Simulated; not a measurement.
# CaF2 (Fm-3m): refractive index against wavelength

The refractive index of CaF2 (Fm-3m) below the direct gap (7.56 eV on the mesh) is read from one computed spectrum, n = √(Re ε).

Symmetry: Fm-3m, No. 225, cubic system. The conventional cell has a = 5.462 Å, b = 5.462 Å, c = 5.462 Å, α = 90.00°, β = 90.00°, γ = 90.00°. Ca on site a has 8 F at 2.37 Å as nearest neighbours. F on site c has 4 Ca at 2.37 Å as nearest neighbours.

Method: PBE, independent particles, k-mesh 8×8×8 with interpolation inside its cells, Gaussian parameter 0.1 eV.

Launch of the response step: `dft run input.yaml --threads 4 --pin off --max-ram 8192MiB --backend cpu --events-out ev --progress --plain --runs-dir out`. The run took 4 s, on 4 threads of Arm Neoverse V1 (shared host).

| wavelength (nm) | photon energy E (eV) | n |
| --- | --- | --- |
| 532 | 2.331 | 1.5541 |
| 450 | 2.755 | 1.5601 |
| 405 | 3.061 | ? |
| 365 | 3.397 | 1.5719 |
| 308 | 4.025 | 1.5868 |
| 266 | 4.661 | 1.6064 |
| 248 | 4.999 | 1.6190 |

In the single-oscillator model n² − 1 = E₀E_d/(E₀² − E²), so 1/(n² − 1) = E₀/E_d − E²/(E₀E_d) is linear in E².

Working, on the rows shown:

| x = E² (eV²) | y = 1/(n² − 1) |
| --- | --- |
| 5.43137 | 0.706601 |
| 7.59115 | 0.697393 |
| 11.5384 | 0.67987 |
| 16.2043 | 0.65879 |
| 21.7255 | 0.632703 |
| 24.9936 | 0.616842 |

Means: x̄ = 14.581, ȳ = 0.66537. Σ(x − x̄)(y − ȳ) = -1.395, Σ(x − x̄)² = 303.9. Slope = -1.395 / 303.9 = -0.004588; intercept = ȳ − slope · x̄ = 0.73227. Turned back into n, the line misses the rows shown by at most 0.00063.

Q: What does the fit predict for the withheld row, and how well does it do?

A: At x = 9.3718 the line gives y = 0.68927, that is 1.5655. The run gave 1.5653, so the interpolation is off by 0.00021, 0.3 % of the range in the table.

Refitted with all rows, the slope is -0.004593 and the intercept 0.73237. These give E₀ = √(intercept/−slope) = 12.63 eV and E_d = E₀/intercept = 17.2 eV; E₀ is 1.7 times the direct gap. The electronic limit at long wavelengths, without lattice vibrations, is n = √(1 + 1/intercept) = 1.538. Excitons are left out and so are local fields; PBE gaps are as a rule too small.
